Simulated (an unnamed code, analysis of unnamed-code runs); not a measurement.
# Moving an added hole between Fe sites in FeSO4 (Pnma), part 2 of 2

Aim: the energy barrier that a trapped hole meets when it moves from one Fe atom to another one nearby in FeSO4 (Pnma). The model is a cell of 48 host atoms.

unnamed code; plane-wave PAW DFT, PBEsol+U; relaxation of all atoms of a supercell at fixed charge in a uniform background; PAW set soft_1.

So far. Step 2 (The cell without the carrier): The largest displacement from an ideal site is 0.012 Å. Step 3 (The hole on the first site): The largest changes of the moments are -0.49 μB on Fe8, -0.06 μB on O36 and -0.06 μB on O43. The largest part sits on the chosen site.

## Step 4: The hole on the second site

The same start is made on the second site, to get the end of the hop.

Input file B.relax/input.yaml:

```yaml
crystal:
  lattice:
    - [2.6e-07, 6.77286251, 4.82609094]
    - [8.74934011, 3.3e-07, 4.82609094]
    - [8.74934037, 6.77286284, 0.0]
  atoms:
    - { symbol: Fe, position: [0.250365, 0.2497, 0.250277], spin: 4.0 }
    - { symbol: Fe, position: [0.750222, 0.749708, 0.750518], spin: 4.0 }
[... 10 atom lines left out ...]
    - { symbol: S, position: [0.275292, 0.20138, 0.975272] }
[... 1 atom line left out ...]
    - { symbol: S, position: [0.201885, 0.77454, 0.548903] }
[... 5 atom lines left out ...]
    - { symbol: O, position: [0.44929, 0.32002, 0.801265] }
[... 7 atom lines left out ...]
    - { symbol: O, position: [0.175665, 0.292296, 0.063362] }
[... 1 atom line left out ...]
    - { symbol: O, position: [0.28277, 0.683553, 0.467847] }
[... 1 atom line left out ...]
    - { symbol: O, position: [0.187994, 0.633747, 0.748288] }
[... 14 atom lines left out ...]
    - { symbol: O, position: [0.823387, 0.515064, 0.609272] }
total_charge: 1
basis:
  ecutwfc: 420
  xc_grid: 2
hamiltonian:
  xc: pbesol
  hubbard:
    sites: [{ species: Fe, l: d, u_eff: 4.0 }]
    projectors: ortho-atomic
  pseudopotentials: { kind: paw, paw: { folder: soft_1 }, xc_functional: pbe }
kpoints:
  mp_grid: { grid: [1, 1, 1] }
magnetization:
  spin_polarized: true
  initial_magnetization: -1
  spin_locking: { lock_magnetization: hard }
scf:
  occupations: { method: fermi_dirac, width: 0.01 }
  max_iter: 120
  lower_state_search: "off"
output:
  forces: true
relax:
  f_tol: 0.015
  max_steps: 70
  escape_saddle: false
checkpoint:
  write: "../B.relax.run"
  compress: false
  write_wavefunctions: true
  write_every: 100000
```

Run with:

```bash
> dft run input.yaml --threads 8 --pin off --max-ram 18841MiB --backend cpu --events-out ev --progress --plain --runs-dir out
```

Numbers of over 12 decimals in the logs are rounded to 6 here.

Log:

```text
[...]
Crystal: 48 atoms, lattice volume = 571.970 Å³
Basis set: ecut = 420 eV, 11187 PW (Γ), exchange–correlation on 120×144×150 points (8 copies of the dense FFT grid, shifted against one another)
Bands: 232, of which v1, the nominal top of the filled ones, is band 184 counted from 1 (183 counted from 0)
Symmetry: 1 space group operations
[...]
k-points: 1
[...]
Starting moments: Σ|m| = 33 μB on 8 of 48 sites
[...]
SCF iter   1: F=—  HF=-60682.293313 eV  |F-HF|=—  |Δ(HF+E_count)|=         —  Δρ=2.73e-1 (↑2.62e-1 ↓2.73e-1)  dr2=1.32e3  dr2_m=1.30e2  M=-1.000 μB ∫|m|=7.259 μB  β_m=0.30  ethr=3.10e-3  ⟨swp⟩=6.0  Hψ=1975  notcnv=0  defer=32
[...]
atoms:
    - { symbol: Fe, position: [0.255597, 0.250711, 0.249100] }
    - { symbol: Fe, position: [0.745042, 0.748739, 0.751584] }
    [... 2 atoms left out ...]
    - { symbol: Fe, position: [0.000337, 0.499757, 0.000329] }
    [... 2 atoms left out ...]
    - { symbol: Fe, position: [0.500333, 0.499762, 0.500295] }
    [... 4 atoms left out ...]
    - { symbol: S, position: [0.273572, 0.203220, 0.974603] }
    [... 1 atom left out ...]
    - { symbol: S, position: [0.195782, 0.775176, 0.550512] }
    [... 5 atoms left out ...]
    - { symbol: O, position: [0.448477, 0.320327, 0.803641] }
    [... 2 atoms left out ...]
    - { symbol: O, position: [0.829050, 0.445378, 0.937390] }
    [... 4 atoms left out ...]
    - { symbol: O, position: [0.178236, 0.288297, 0.064920] }
    [... 1 atom left out ...]
    - { symbol: O, position: [0.277296, 0.680129, 0.474624] }
    [... 1 atom left out ...]
    - { symbol: O, position: [0.184866, 0.640056, 0.742525] }
    [... 1 atom left out ...]
    - { symbol: O, position: [0.140721, 0.199258, 0.925974] }
    [... 13 atoms left out ...]
[key lines of the parts left out:]
SCF converged after 3 iterations
Magnetization: -1.0000 μB (183.0000 up, 184.0000 down)
Free energy (F): -60596.123231 eV
Fermi energy:    6.180538 (↑ 6.180520, ↓ 7.470370) eV
```

It took 37 s on 8 threads of Arm Neoverse V2, shared host; peak memory 1.2 GiB; 4.5 min of CPU time.

Distances from Fe5 without and with the hole:

```tsv
atom	without (Å)	with (Å)
O33	2.01	1.94
O42	2.01	1.94
O26	2.16	2.09
O29	2.16	2.09
O19	2.29	2.18
O24	2.29	2.18
```

The largest changes of the moments are -0.49 μB on Fe5, -0.06 μB on O33 and -0.06 μB on O42. The largest part sits on the chosen site.

## Step 5: Points on the line between the two structures

All atoms move on the straight line between the two relaxed structures, 2.27 amu^1/2 Å long in mass-weighted terms. Each point starts from the state of the point before, once from either end, so that both localised states can be followed; the midpoint is also started with the carrier shared.

Input file A.x0500/input.yaml:

```yaml
crystal:
  lattice:
    - [2.6e-07, 6.77286251, 4.82609094]
    - [8.74934011, 3.3e-07, 4.82609094]
    - [8.74934037, 6.77286284, 0.0]
  atoms:
    - { symbol: Fe, position: [0.252687, 0.253002, 0.248488], spin: 4.0 }
    - { symbol: Fe, position: [0.747953, 0.746459, 0.75219], spin: 4.0 }
[... 10 atom lines left out ...]
    - { symbol: S, position: [0.27306, 0.20485, 0.972192] }
[... 1 atom line left out ...]
    - { symbol: S, position: [0.199787, 0.774082, 0.54992] }
[... 5 atom lines left out ...]
    - { symbol: O, position: [0.447225, 0.324404, 0.796266] }
[... 9 atom lines left out ...]
    - { symbol: O, position: [0.283084, 0.678895, 0.471941] }
[... 1 atom line left out ...]
    - { symbol: O, position: [0.19235, 0.640092, 0.738647] }
[... 1 atom line left out ...]
    - { symbol: O, position: [0.138497, 0.200573, 0.925363] }
[... 12 atom lines left out ...]
    - { symbol: O, position: [0.823234, 0.511975, 0.611517] }
total_charge: 1
basis:
  ecutwfc: 420
  xc_grid: 2
hamiltonian:
  xc: pbesol
  hubbard:
    sites: [{ species: Fe, l: d, u_eff: 4.0 }]
    projectors: ortho-atomic
  pseudopotentials: { kind: paw, paw: { folder: soft_1 }, xc_functional: pbe }
kpoints:
  mp_grid: { grid: [1, 1, 1] }
magnetization:
  spin_polarized: true
  initial_magnetization: -1
  spin_locking: { lock_magnetization: hard }
scf:
  occupations: { method: fermi_dirac, width: 0.01 }
  max_iter: 120
  lower_state_search: "off"
output:
  forces: true
  eigenvalues: true
  eigenstates: { localisation: true }
  write_density: true
  write_potential: true
  volumetric_format: npy
checkpoint:
  read: "../A.x0375.run"
  write: "../A.x0500.run"
  compress: false
  write_wavefunctions: true
  write_every: 100000
```

Log:

```text
[...]
Warning: checkpoint.read: the run can stay near the saved state's solution: 46 site(s) moved relative to the saved geometry (max |Δs| = 1.970e-3 fractional); [...]
[...]
Crystal: 48 atoms, lattice volume = 571.970 Å³
Basis set: ecut = 420 eV, 11187 PW (Γ), exchange–correlation on 120×144×150 points (8 copies of the dense FFT grid, shifted against one another)
Bands: 232, of which v1, the nominal top of the filled ones, is band 184 counted from 1 (183 counted from 0)
Symmetry: 1 space group operations
[...]
k-points: 1
[...]
Starting moments: Σ|m| = 33 μB on 8 of 48 sites; this step starts from the density that it was given
[...]
SCF iter  22: F=-60595.909572 eV  HF=-60595.909572 eV  |F-HF|=5.52e-8  |Δ(HF+E_count)|=   4.76e-8  Δρ=2.55e-6 (↑2.55e-6 ↓2.19e-6)  dr2=7.35e-8  dr2_m=3.58e-9  M=-1.000 μB ∫|m|=32.036 μB  ethr=2.72e-11  ⟨swp⟩=8.0  Hψ=3152  notcnv=0
SCF 1 converged in 22 iterations: F = -60595.909572 eV  dr2 = 7.35e-8
[...]
SCF converged after 22 iterations
Stability checked in part: among states of this total moment the steps that led to this state did not find it unstable. No probe was made; neither looks for a lower state of another moment (fixed_total_moment; see scf.lower_state_search)
Magnetization: -1.0000 μB (183.0000 up, 184.0000 down)
Absolute magnetization: 32.0481 μB (∫|ρ↑−ρ↓|, with the PAW one-centre terms)
[...]
Per-site moments (μB) at R_I (Å): [(3.386662, 0.830621), (3.386686, 0.830632), (3.381835, 0.829638), [... 45 left out ...]
Free energy (F): -60595.909572 eV
[...]
Internal energy: -60595.909571 eV  (E = F + TS)
E sigma→0 (E₀):  -60595.909571 eV
Entropy (-TS):   -0.000001 eV (-0.000 meV/atom)
Fermi energy:    6.212160 (↑ 6.212160, ↓ 7.478928) eV
[...]
--- Forces (eV/Å), atoms counted from 1 ---
  atom   1  Fe    -0.09770501    -0.23990299     0.08565556
  atom   2  Fe     0.09767297     0.23971813    -0.08564551
  [... 2 atoms left out ...]
  atom   5  Fe    -0.00018559    -0.00011577    -0.00010859
  [... 2 atoms left out ...]
  atom   8  Fe     0.00000521    -0.00012890     0.00004833
  [... 4 atoms left out ...]
  atom  13  S      1.21733902    -0.07894467    -0.66835978
  [... 1 atom left out ...]
  atom  15  S      1.21129668     0.84900762    -0.45916586
  [... 5 atoms left out ...]
  atom  21  O     -0.45023636    -0.27200310     0.63670017
  [... 2 atoms left out ...]
  atom  24  O     -0.26712172    -0.27126171    -0.49843160
  [... 4 atoms left out ...]
  atom  29  O     -0.81168557     0.33644220     0.10948933
  [... 1 atom left out ...]
  atom  31  O     -0.87649155     0.19063609     0.02946515
  [... 1 atom left out ...]
  atom  33  O     -0.61715637    -0.59767601     0.71031734
  [... 1 atom left out ...]
  atom  35  O     -0.18737117    -0.02069466     0.06804690
  [... 13 atoms left out ...]
  max |Σ_I F_I| component: 2.15e-6 eV/Å
--- Band table (eV) ---
[...]
Occupation matrices written to <dir>
```

Elapsed: 9.9 s, on 8 threads; peak memory 1.2 GiB; 73 s of CPU time.

From eigenstates.tsv, first k-point; energies on the run's zero. The participation number counts the atoms that a state is spread over, of 48; bands count from 0.

```tsv
spin	band	energy (eV)	occupation	participation	largest share on	share
down	178	5.232	1.00	8.6	Fe5	0.28
down	179	5.338	1.00	2.7	Fe4	0.43
down	180	5.406	1.00	14.7	Fe5	0.15
down	181	5.446	1.00	6.5	Fe4	0.26
down	182	5.598	1.00	2.7	Fe2	0.43
down	183	5.696	1.00	3.5	Fe1	0.38
down	184	9.266	0.00	3.7	Fe4	0.37
down	185	9.274	0.00	2.6	Fe3	0.44
down	186	9.436	0.00	2.6	Fe3	0.44
down	187	9.463	0.00	2.5	Fe3	0.45
down	188	9.520	0.00	2.9	Fe2	0.42
up	177	4.937	1.00	16.9	Fe3	0.11
up	178	4.951	1.00	18.8	Fe1	0.12
up	179	5.220	1.00	13.8	Fe1	0.10
up	180	5.610	1.00	1.7	Fe7	0.75
up	181	5.642	1.00	1.7	Fe6	0.75
up	182	6.083	1.00	1.4	Fe5	0.84
up	183	6.342	0.00	1.6	Fe8	0.80
up	184	6.435	0.00	1.4	Fe8	0.83
up	185	6.519	0.00	1.4	Fe8	0.85
up	186	6.577	0.00	1.5	Fe8	0.82
up	187	7.168	0.00	1.8	Fe8	0.75
```

Under PBEsol+U (4 eV) at the zone centre alone, the highest filled state is spin up, spread over 1 of 48 atoms, and the lowest empty one, 0.26 eV above it, is spin up, spread over 2 of 48 atoms.

Spin density in the bc plane at fractional x = 0.250, through the centre, with atoms of Fe and S and O within 0.45 Å of it.

Ten even steps from '0' (0.0 e/Å³) to '9' (5.4 e/Å³), each cell a mean:
```
0000000000000000000000000000
0000000000000000000000000000
0000000000000000000000000000
0000000000000000000000000000
0000000000000000000000000000
0000000000000000000000000000
0000000000000000000000000000
0000000000000000000000000000
0000000000000000000000000000
0000000000000000000000000000
0000000000000000000000000000
0000000000000000000000000000
0000000000000000000000000000
0000000000000000000000000000
0000000000000000000000000000
0000000000000000000000000000
0000034200000000000342000000
0000028930000000000399400000
0000002771000000000038720000
0000000121000000000001210000
0000000000000000000000000000
0000000000000000000000000000
0000000000000000000000000000
0000000000000000000000000000
```
Columns run along b (10.0 Å), rows up along c (11.1 Å). Atoms in or near the plane, at fractional coordinates: Fe at (0.25, 0.25), Fe at (0.75, 0.25), S at (0.30, 0.52), S at (0.73, 0.95), S at (0.20, 0.97), S at (0.77, 0.55), O at (0.82, 0.03), O at (0.68, 0.47), O at (0.64, 0.74), O at (0.86, 0.76).

Valence density in the bc plane at fractional x = 0.250, through the centre, with atoms of Fe and S and O within 0.45 Å of it. It is the smooth field of the valence electrons, not physical close to the nuclei.

Values in e/Å³, 13 rows by 16 columns, each cell a mean:
```
 0  0  1  1  1  1  0  0  0  1  1  1  1  2  1  0
 0  0  0  1  1  0  0  0  0  0  0  0  1  1  0  0
 0  0  0  0  0  0  0  0  0  1  0  0  1  3  2  0
 0  0  0  0  0  0  0  0  0  1  3  1  0  1  2  1
 0  0  0  0  1  0  0  0  0  0  1  1  0  0  0  0
 0  0  0  1  1  1  0  0  0  1  1  1  1  1  0  0
 0  0  1  2  1  1  1  0  0  1  4  4  1  1  2  1
 1  0  0  1  1  1  1  1  1  0  1  2  1  0  1  2
 0  0  1  3  1  0  0  1  2  1  1  3  1  0  0  0
 0  0  1 12 16  2  0  0  0  0  1 12 16  2  0  0
 1  0  0  1  6  3  0  0  0  0  0  1  6  3  1  1
 2  1  1  1  1  0  0  0  1  0  0  1  1  1  0  1
 0  1  1  1  2  2  0  0  1  2  1  1  3  4  1  0
```
Columns run along b (10.0 Å), rows up along c (11.1 Å). Atoms in or near the plane, at fractional coordinates: Fe at (0.25, 0.25), Fe at (0.75, 0.25), S at (0.30, 0.52), S at (0.73, 0.95), S at (0.20, 0.97), S at (0.77, 0.55), O at (0.82, 0.03), O at (0.68, 0.47), O at (0.64, 0.74), O at (0.86, 0.76).

Electrostatic potential energy in the bc plane at fractional x = 0.250, through the centre, with atoms of Fe and S and O within 0.45 Å of it. With pseudopotentials it is smooth inside the atoms' cores, unlike the true potential.

Ten even steps from '0' (-42 eV) to '9' (12 eV), each cell a mean:
```
9997211046899999874000233699
9999731027899999998510167899
9999975447899999999864368999
9999998888999999999998447999
9999999999999999899999623699
9999999999999999657999953379
9999999999999999733599997679
9999999999999999973379999999
9999877789999999987568999999
9999863347999999987423689999
9999862002789999854410148999
9999754010279999841120004579
9999843310047999973114213335
7999975464346799998535766654
8998888888875468988888988888
9997435799998546875457999999
9998300268999977873002689999
9999610005899999986000058999
9999961001699999998510016899
6899997311589999999973114875
3589999876689999999998756886
6456787688999977888876788999
9862135347999964454453248999
9973001334799996331012113899
```
Columns run along b (10.0 Å; values clipped at the 3rd and 97th percentile), rows up along c (11.1 Å). Atoms in or near the plane, at fractional coordinates: Fe at (0.25, 0.25), Fe at (0.75, 0.25), S at (0.30, 0.52), S at (0.73, 0.95), S at (0.20, 0.97), S at (0.77, 0.55), O at (0.82, 0.03), O at (0.68, 0.47), O at (0.64, 0.74), O at (0.86, 0.76).

Free energies from the first end:

```tsv
started from	fraction	energy (eV)	moment change on Fe8 (μB)	on Fe5 (μB)
first site	0	0.000	-0.49	-0.01
first site	0.125	0.013	-0.49	0.00
first site	0.25	0.054	-0.49	0.01
first site	0.375	0.121	-0.49	0.02
first site	0.5	0.214	-0.49	0.02
first site	0.625	0.116	0.01	-0.49
second site	0.875	0.013	0.01	-0.49
second site	0.75	0.052	0.02	-0.49
second site	0.625	0.116	0.01	-0.49
second site	0.5	0.186	-0.14	-0.39
second site	0.375	0.121	-0.49	0.02
shared	0.5	0.214	-0.49	0.02
second site	1	0.000	0.00	-0.49
```

## Step 6: Outcome

```json
{
 "distance of the two sites without the carrier": "5.00 Å"
}
```

The highest point of the line lies 0.19 eV above the first end, but there the hole is shared along a chain of sites and their images, so this is no barrier of a single pair, which may be higher, and the image-charge term need not cancel. The second site lies about half a repeat away: the first meets it and its image at 5.00 and 5.00 Å, so the cell models a chain, and nothing is concluded on the coupling of a single pair. A shorter hop, 3.39 Å to Fe4 (opposite spin), was not computed. No run compares the localised hole with one spread in the band, so its binding is unknown. The magnetic order was assumed and need not be the ground state. The total moment is locked, so a carrier of the other spin direction was not tried. The program's search for lower electronic states was switched off in all runs, so that each state is followed; none is shown to be the lowest at its structure. No image-charge correction is applied; it nearly cancels along the line while the charge stays localised. Keep in mind: sampling at the zone centre alone can move energies of charged and open-shell states by tenths of an eV or more in cells of this size; the images are only 8.3 Å apart; gap and trapping depend on the U chosen (Fe d 4.0 eV).

[Logs are printed without paths, hosts, clocks, repeated set-up lines and the standing remarks that a program may print on its own settings, such as how far it seeks lower states.]

[Hosts, paths, dates, database ids (printed as entryN), source tags and the programs' standing remarks are cut or masked in the printed files.]
